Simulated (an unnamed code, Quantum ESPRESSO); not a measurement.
# RbCl (Pm-3m): third-order response, part 3 of 3

Wanted: vibrational spectra of RbCl (Pm-3m) from linear and non-linear response.

Quantum ESPRESSO 8.0 development, patched; DFT LDA, scalar-relativistic, plane waves, PseudoDojo norm-conserving pseudopotentials.

So far. Step 5 (Zone-centre response): The acoustic modes at Γ come out as far as 0.3 cm⁻¹ from zero, where they should vanish, a small numerical error; the Born charges miss their sum rule by 0.0011 e, which is good. Step 6 (Modes with the sum rule): The rule moves no optical mode by more than 0.1 cm⁻¹. The relaxed cell has a = 3.785 Å (conventional setting).

**8. Sum rules set otherwise (asr crystal)**

The rule can be imposed in more than one way; the choices should agree where the raw error is small.

dynmat.in

```
&input
   fildyn = 'g.dyn'
   asr = 'crystal'
   fileig = 'dynmat.eig'
   lperm = .true.
/
```

The run is started by

```
dynmat.x -in dynmat.in > dynmat.out
```

Output:

```text
[banner, memory and clock lines left out]
Program DYNMAT v.8.0dev

     Reading Dynamical Matrix from file g.dyn
     ...Force constants read
     ...epsilon and Z* read
     ...Raman cross sections read
     Acoustic Sum Rule: || Z*(ASR) - Z*(orig)|| =    1.389530E-03
     Acoustic Sum Rule: ||dyn(ASR) - dyn(orig)||=    2.695997E-06
     A direction for q was not specified:TO-LO splitting will be absent

     Polarizability (A^3 units)
     multiply by 0.611442 for Clausius-Mossotti correction (not under assume_isolated = 'mt')
         8.228339    0.000000    0.000000
         0.000000    8.228339    0.000000
         0.000000    0.000000    8.228339

     IR activities are in (D/A)^2/amu units

# mode   [cm-1]    [THz]      IR
    1     -0.00   -0.0000    0.0000
    2     -0.00   -0.0000    0.0000
    3     -0.00   -0.0000    0.0000
    4    120.11    3.6007    1.4044
    5    120.11    3.6007    1.4044
    6    120.11    3.6007    1.4044

Electronic dielectric permittivity tensor (relative, adimensional)
         2.906437    0.000000    0.000000
         0.000000    2.906437    0.000000
         0.000000    0.000000    2.906437

 ... with zone-center polar mode contributions
         6.734780    0.000000   -0.000000
         0.000000    6.734780   -0.000000
        -0.000000   -0.000000    6.734780
```

Zone-centre frequencies as printed; negative means imaginary. Modes:

```
mode  frequency (cm⁻¹)
   1                 0
   2                 0
   3                 0
   4             120.1
   5             120.1
   6             120.1
```

Against the first rule no mode moves by more than 0.1 cm⁻¹.

**9. Modes along a direction of q (1 0 0)**

A longitudinal polar mode sets up a macroscopic field that stiffens it; the term hangs on the direction from which q goes to zero.

dynmat.in

```
&input
   fildyn = 'g.dyn'
   asr = 'simple'
   fileig = 'dynmat.eig'
   q(1) = 1.0
   q(2) = 0.0
   q(3) = 0.0
/
```

The run is started by

```
dynmat.x -in dynmat.in > dynmat.out
```

Output:

```text
[banner, memory and clock lines left out]
Program DYNMAT v.8.0dev

     Reading Dynamical Matrix from file g.dyn
     ...Force constants read
     ...epsilon and Z* read
     ...Raman cross sections read

     Polarizability (A^3 units)
     multiply by 0.611442 for Clausius-Mossotti correction (not under assume_isolated = 'mt')
         8.228339    0.000000    0.000000
         0.000000    8.228339    0.000000
         0.000000    0.000000    8.228339

     IR activities are in (D/A)^2/amu units

# mode   [cm-1]    [THz]      IR
    1     -0.00   -0.0000    0.0000
    2     -0.00   -0.0000    0.0000
    3      0.00    0.0000    0.0000
    4    120.11    3.6007    1.4044
    5    120.11    3.6007    1.4044
    6    182.83    5.4811    1.4044
```

This step gave:

```
highest mode moved by the LO-TO term : 182.8 cm⁻¹
```

Zone-centre frequencies as printed; negative means imaginary. Modes:

```
mode  frequency (cm⁻¹)
   1                 0
   2                 0
   3                 0
   4             120.1
   5             120.1
   6             182.8
```

The field moves one mode, from 120 to 183 cm⁻¹; the others stay.

**10. Cross-check with the unnamed code**

A second program on the same cell, potentials, cutoff and meshes tests the implementation of the phonon response, not its convergence. Its field response is summed in its own way. Its k mesh is centred on Γ.

This step: DFT LDA, scalar-relativistic, plane waves, PseudoDojo norm-conserving pseudopotentials (unnamed code).

input.yaml

```yaml
crystal:
  lattice:
    - [3.7852959273, 0.0, 0.0]
    - [0.0, 3.7852959273, 0.0]
    - [0.0, 0.0, 3.7852959273]
  atoms:
    - { symbol: Rb, position: [0.0, 0.0, 0.0] }
    - { symbol: Cl, position: [0.5, 0.5, 0.5] }
kpoints:
  mp_grid: { grid: [6, 6, 6] }
hamiltonian:
  xc: lda
  pseudopotentials: { kind: nc, accuracy: standard }
scf:
  occupations: { method: fixed }
output:
  eigenvalues: true
basis:
  ecutwfc: 761.919
phonons:
  method: dfpt
  dielectric: true
  rigid_motions: translations
  raman: true
```

The run is started by

```
dft run input.yaml --threads 2 --pin off --max-ram 4096MiB --backend cpu --events-out ev --progress --plain --runs-dir out
```

Output:

```text
Engine: dft, x86_64-unknown-linux-gnu
Pseudopotentials: kind: nc
Pseudopotential: Rb, nc, valence charge 9, recommended cutoff 571.439111 eV (normal), Rb.nc.paw (PseudoDojo's, or run here from an input of PseudoDojo's; its table is named by hamiltonian.pseudopotentials.accuracy)
Pseudopotential: Cl, nc, valence charge 7, recommended cutoff 761.918815 eV (normal), Cl.nc.paw (PseudoDojo's, or run here from an input of PseudoDojo's; its table is named by hamiltonian.pseudopotentials.accuracy)
Functional definition: SPW92
  exchange = slater_x
  correlation = pw_c
Crystal: 2 atoms, lattice volume = 54.237 Å³
Basis set: ecut = 761.919 eV, 2553 PW (Γ), exchange–correlation on 72×72×72 points (8 copies of the dense FFT grid, shifted against one another)
Bands: 12, of which v1, the nominal top of the filled ones, is band 8 counted from 1 (7 counted from 0)
Symmetry: 48 space group operations
k-points: 40 of 216 (irreducible under 8 space group operations, time reversal used)
Non-local potential: Rb, projectors of the file, l = 0: 2, l = 1: 2, l = 2: 2
Non-local potential: Cl, projectors of the file, l = 0: 2, l = 1: 2, l = 2: 2
Initial density: superposition of atomic densities (chi_scale 0.1, normalization cell, long waves kept (reshape's long-wave potential 0.00 eV rms))
Initial wavefunctions: pseudopotential atomic-orbital guess
Functional: x = slater, c = lda
SCF iter   1: F=—  HF=-1188.604622 eV  |F-HF|=—  |Δ(HF+E_count)|=         —  Δρ=4.43e-2  dr2=1.87e0  ethr=3.10e-3  ⟨swp⟩=5.3  Hψ=2854  notcnv=0  defer=33
preconditioner: auto → none  [insulator: Δε(μ)=3.748 eV  Ē_g=13.705 eV  n_scr=6 (ndim 8)  ℏωp=18.9 eV  f_vac=0.000  ε∞_Penn≈2.9]
SCF iter   2: F=—  HF=-1187.873564 eV  |F-HF|=—  |Δ(HF+E_count)|=   7.31e-1  Δρ=1.19e-2  dr2=1.00e-1  ethr=3.10e-3  ⟨swp⟩=3.3  Hψ=1402  notcnv=0  defer=41
SCF iter   3: F=—  HF=-1187.844784 eV  |F-HF|=—  |Δ(HF+E_count)|=   2.88e-2  Δρ=3.67e-3  dr2=6.91e-3  ethr=6.27e-4  ⟨swp⟩=2.5  Hψ=778  notcnv=0  defer=72
SCF iter   4: F=—  HF=-1187.844052 eV  |F-HF|=—  |Δ(HF+E_count)|=   7.32e-4  Δρ=9.57e-4  dr2=3.21e-4  ethr=4.32e-5  ⟨swp⟩=2.8  Hψ=1011  notcnv=0  defer=74
SCF iter   5: F=—  HF=-1187.844098 eV  |F-HF|=—  |Δ(HF+E_count)|=   4.65e-5  Δρ=5.55e-5  dr2=2.59e-6  ethr=2.01e-6  ⟨swp⟩=2.6  Hψ=719  notcnv=0  defer=74
SCF iter   6: F=—  HF=-1187.844097 eV  |F-HF|=—  |Δ(HF+E_count)|=   1.84e-6  Δρ=1.28e-5  dr2=5.65e-8  ethr=1.62e-8  ⟨swp⟩=2.3  Hψ=726  notcnv=0  defer=14
SCF iter   7: F=—  HF=-1187.844098 eV  |F-HF|=—  |Δ(HF+E_count)|=   1.11e-6  Δρ=1.17e-6  dr2=1.46e-9  ethr=3.53e-10  ⟨swp⟩=2.4  Hψ=736  notcnv=0  defer=3
SCF iter   8: F=-1187.844098 eV  HF=-1187.844098 eV  |F-HF|=6.14e-12  |Δ(HF+E_count)|=  6.36e-10  Δρ=1.18e-7  dr2=8.84e-12  ethr=1.00e-12  ⟨swp⟩=10.3  Hψ=3830  notcnv=0
SCF 1 converged in 8 iterations: F = -1187.844098 eV  dr2 = 8.84e-12
DFPT response loops at Γ: preconditioner auto → none (the input reference at scf.mixing.eps_inf says where Resta's filter doesn't serve); β = 0.50; Broyden in place of MSR1
── the response to a field inside a basis, on 8×8×8 k-points: an SCF that follows is theirs, and a resumed run solves both again ──
Bands: 9, of which v1, the nominal top of the filled ones, is band 8 counted from 1 (7 counted from 0)
k-points: 20 of 512
Initial density: handed on by an earlier stage of this run
Initial wavefunctions: pseudopotential atomic-orbital guess (no wavefunctions were taken with the density)
Eigensolver: Dense (20 Hₖ)
SCF iter   1: F=—  HF=-1187.843287 eV  |F-HF|=—  |Δ(HF+E_count)|=         —  Δρ=8.94e-5  dr2=4.06e-7  ethr=1.00e-1
preconditioner: auto → none  [insulator: Δε(μ)=5.531 eV  Ē_g=12.837 eV  n_scr=6 (ndim 8)  ℏωp=18.9 eV  f_vac=0.000  ε∞_Penn≈3.2]
SCF iter   2: F=—  HF=-1187.843288 eV  |F-HF|=—  |Δ(HF+E_count)|=   5.72e-7  Δρ=4.48e-5  dr2=1.01e-7  ethr=2.54e-9
SCF iter   3: F=—  HF=-1187.843288 eV  |F-HF|=—  |Δ(HF+E_count)|=   1.95e-7  Δρ=1.18e-6  dr2=9.54e-10  ethr=6.30e-10
SCF iter   4: F=-1187.843288 eV  HF=-1187.843288 eV  |F-HF|=2.73e-12  |Δ(HF+E_count)|=  3.22e-10  Δρ=1.76e-7  dr2=1.03e-11  ethr=5.96e-12
SCF 1 converged in 4 iterations: F = -1187.843288 eV  dr2 = 1.03e-11
DFPT response loops at Γ: mixed as the last ones told, above
DFPT response loops at Γ: mixed as the last ones told, above
SCF converged after 8 iterations
Free energy (F): -1187.844098 eV
Harris-Foulkes:  -1187.844098 eV  (|F-HF|=6.14e-12)
Internal energy: -1187.844098 eV  (E = F + TS)
E sigma→0 (E₀):  -1187.844098 eV
Fermi energy:    3.436443 eV
--- Per-component energies (eV) ---
  E_band       = -73.219099
  E_kinetic    = 351.185216
  E_local      = -518.598940  (includes V_loc(G=0)·N_el)
  E_nonlocal   = 28.956609
  E_hartree    = 158.566381
  E_xc         = -314.194058
  E_vxc        = -251.894788  (∫ρ·V_xc dr)
  E_ewald      = -893.759306
  E_smearing   = -0.000000  (= −TS)
  E_closure    = -0.000000  (closes the sum)
  Σ components = -1187.844098   (vs F -1187.844098, Δ=0.00e0)
--- Band table (eV; the first three rows and the last of 40) ---
  k-point 0: bands = [... 4 lower, -4.7407, 3.3636, 3.3636, 3.3636, 8.5358, 9.2420, 9.2420, 14.6422]
  k-point 1: bands = [... 4 lower, -4.7128, 2.8003, 3.3159, 3.3159, 9.2851, 9.4899, 9.9859, 14.4647]
  k-point 2: bands = [... 4 lower, -4.6557, 1.9202, 3.2163, 3.2163, 10.1786, 10.8337, 11.5262, 14.0517]
  k-point 39: bands = [... 4 lower, -5.1985, 1.8693, 1.8693, 1.8693, 13.3129, 13.3129, 13.3129, 13.5943]
--- Phonons (Γ-DFPT): 2 representative perturbations + reference, on 40 of 216 k-points (Σ response iterations 6) ---
  k mesh reduced under 8 symmetry operations, with k and −k counted as one. Each operation leaves every solved perturbation unchanged. A smaller set is not considered because the run solves the response to a homogeneous field
  ASR residual: 5.670e-5 → 0.000e0 eV/Å²; symmetrization residual: 9.090e-7 eV/Å²
  ASR residual per site (eV/Å²): 5.67e-5 4.60e-5
  Γ frequencies (cm⁻¹): 0.00 0.00 0.00 120.09 120.09 120.09
  ε∞ (high-frequency dielectric tensor):
        2.904260     0.000000     0.000000
        0.000000     2.904260     0.000000
        0.000000     0.000000     2.904260
  ε⁰ (static dielectric tensor: ions relaxed, cell fixed):
        6.728694    -0.000000    -0.000000
       -0.000000     6.728694    -0.000000
       -0.000000    -0.000000     6.728694
  ε⁰ − ε∞ (ionic part):
        3.824434    -0.000000    -0.000000
       -0.000000     3.824434    -0.000000
       -0.000000    -0.000000     3.824434
  softest optical mode at Γ: 120.09 cm⁻¹; the repairs (sum rule, projections) moved no ω² at Γ by more than (0.63 cm⁻¹)²
  Born effective charges Z* (e; rows j = field, columns β = displacement):
    site 0:
         1.23425    0.00000    0.00000
        -0.00000    1.23425    0.00000
         0.00000    0.00000    1.23425
    site 1:
        -1.23425   -0.00000    0.00000
         0.00000   -1.23425    0.00000
         0.00000   -0.00000   -1.23425
  Z* charge neutrality: 3.728e-4 e pre-enforcement
  solved inside a basis spanned on kpoints, on 8×8×8 k-points: ε∞ is read to err by 5.8e-3, Z* by 9.6e-3 e (field_mesh: kpoints solves on kpoints); Z* is corrected for what the basis lacks
  Raman tensors (in the event stream and the table raman_tensors.tsv): an entry may err by 7.8e-4 Å², one of the second-order susceptibility by 6.4e-20 pm/V (basis, points and sum rule); their sum over the sites missed zero by 6.423e-21 Å² ahead of its enforcement
  optical modes at Γ without the LO–TO term, one row a degenerate level:
      ω (cm⁻¹)  modes    IR ((D/Å)²/amu)  static Raman (Å⁴/amu)  depolarisation
        120.09      3             4.2078                 0.0000               —
  optical modes at Γ + LO–TO along q̂ = [1.0000, 0.0000, 0.0000]:
      ω (cm⁻¹)  modes    IR ((D/Å)²/amu)  static Raman (Å⁴/amu)  depolarisation
        120.09      2             2.8052                 0.0000               —
        182.79      1             1.4026                 0.0000               —
  optical modes at Γ + LO–TO along q̂ = [0.0000, 1.0000, 0.0000]:
      ω (cm⁻¹)  modes    IR ((D/Å)²/amu)  static Raman (Å⁴/amu)  depolarisation
        120.09      2             2.8052                 0.0000               —
        182.79      1             1.4026                 0.0000               —
  optical modes at Γ + LO–TO along q̂ = [0.0000, 0.0000, 1.0000]:
      ω (cm⁻¹)  modes    IR ((D/Å)²/amu)  static Raman (Å⁴/amu)  depolarisation
        120.09      2             2.8052                 0.0000               —
        182.79      1             1.4026                 0.0000               —
```

Elapsed: 2.9 min, on 2 threads; peak memory 0.6 GiB; 5.6 min of CPU time.

Read from the output:

| Quantity | Value |
| --- | --- |
| sum-rule residual before enforcement | 5.67e-5 eV/Å² |
| miss of the charge sum rule | 3.73e-4 e |
| estimated error of the dielectric tensor | 0.005811 |
| estimated error of the Born charges | 0.009634 e |
| mean high-frequency dielectric constant | 2.904 |
| largest Born charge in size (third of the trace) | 1.234 e |
| mean static dielectric constant | 6.729 |

Transverse modes. Lines of the infrared spectrum (strongest = 100):

```
position (cm⁻¹)  label  IR intensity ((D/Å)²/amu), degenerate modes summed, relative
            120    T1u                                                           100
```

**11. The two compared: QE PseudoDojo and the unnamed code, PseudoDojo**

Numbers from this step:

```
root-mean-square difference : 0.02 cm⁻¹
largest difference          : 0.02 cm⁻¹
```

Frequencies side by side, by row:

```
q (reciprocal lattice)  mode  QE PseudoDojo (cm⁻¹)  unnamed, PseudoDojo (cm⁻¹)
                 0 0 0     1                     0                          0
                 0 0 0     2                     0                          0
                 0 0 0     3                     0                          0
                 0 0 0     4                 120.1                      120.1
                 0 0 0     5                 120.1                      120.1
                 0 0 0     6                 120.1                      120.1
```

The two runs side by side. Further quantities:

```
                                                                               quantity  QE PseudoDojo  unnamed, PseudoDojo
                                                                                mean ε∞          2.906               2.904
largest Born charge in size (e; the first before, the second after the charge sum rule)          1.236               1.234
                                                       summed IR intensity ((D/Å)²/amu)          4.213               4.208
```

At the zone centre the largest difference (acoustic modes at Γ apart) is 0.02 % of the highest mode.

**12. Summary of results**

- space group after relaxation: Pm-3m
- volume per atom: 27.1 Å³
- gap on the k-mesh: 5.10 eV
- highest optical zone-centre mode (no LO-TO term): 120.1 cm⁻¹
- highest mode moved by the LO-TO term: 182.8 cm⁻¹
- mean high-frequency dielectric constant: 2.91
- largest Born charge in size (third of the trace): 1.24 e
- mean static dielectric constant: 6.73
- imaginary optical modes at the zone centre (no q mesh in this session): none
- largest difference from the unnamed code, PseudoDojo: 0.02 cm⁻¹

What this shows: No mode is Raman active in this structure; the strongest infrared line lies at 120 cm⁻¹. At the LDA level the optical modes of RbCl (Pm-3m) at the zone centre (no LO-TO term) lie at 120 cm⁻¹. Along the directions run, the highest mode that the macroscopic field moves lies at 183 cm⁻¹. Lattice motion raises the mean dielectric constant from 2.906 to 6.735. The Born charge of Cl is -1.236 e against a formal charge of -1, somewhat above it. The Lyddane-Sachs-Teller relation holds: (ωLO/ωTO)² is 2.32 and ε₀/ε∞ is 2.32. QE PseudoDojo and the unnamed code, PseudoDojo agree to 0.02 cm⁻¹ (0.02 % of the highest mode compared) on all solved modes but the acoustic ones at Γ, without the LO-TO term. These are harmonic frequencies at zero temperature: anharmonic shifts and linewidths and thermal expansion are left out. The build is a development version in which the Raman tensors of release 7.5 are mended; dynmat.x leaves out the electro-optic term of LO lines. The structure comes from a database and need not be the phase that is stable at ambient conditions.

[Host names and launcher messages were left out of these logs when they were recorded.]

[Logs are printed without paths, hosts, clocks, repeated set-up lines and the standing remarks that a program may print on its own settings, such as how far it seeks lower states.]

[Hosts, paths, dates, database ids (printed as entryN), source tags and the programs' standing remarks are cut or masked in the printed files.]
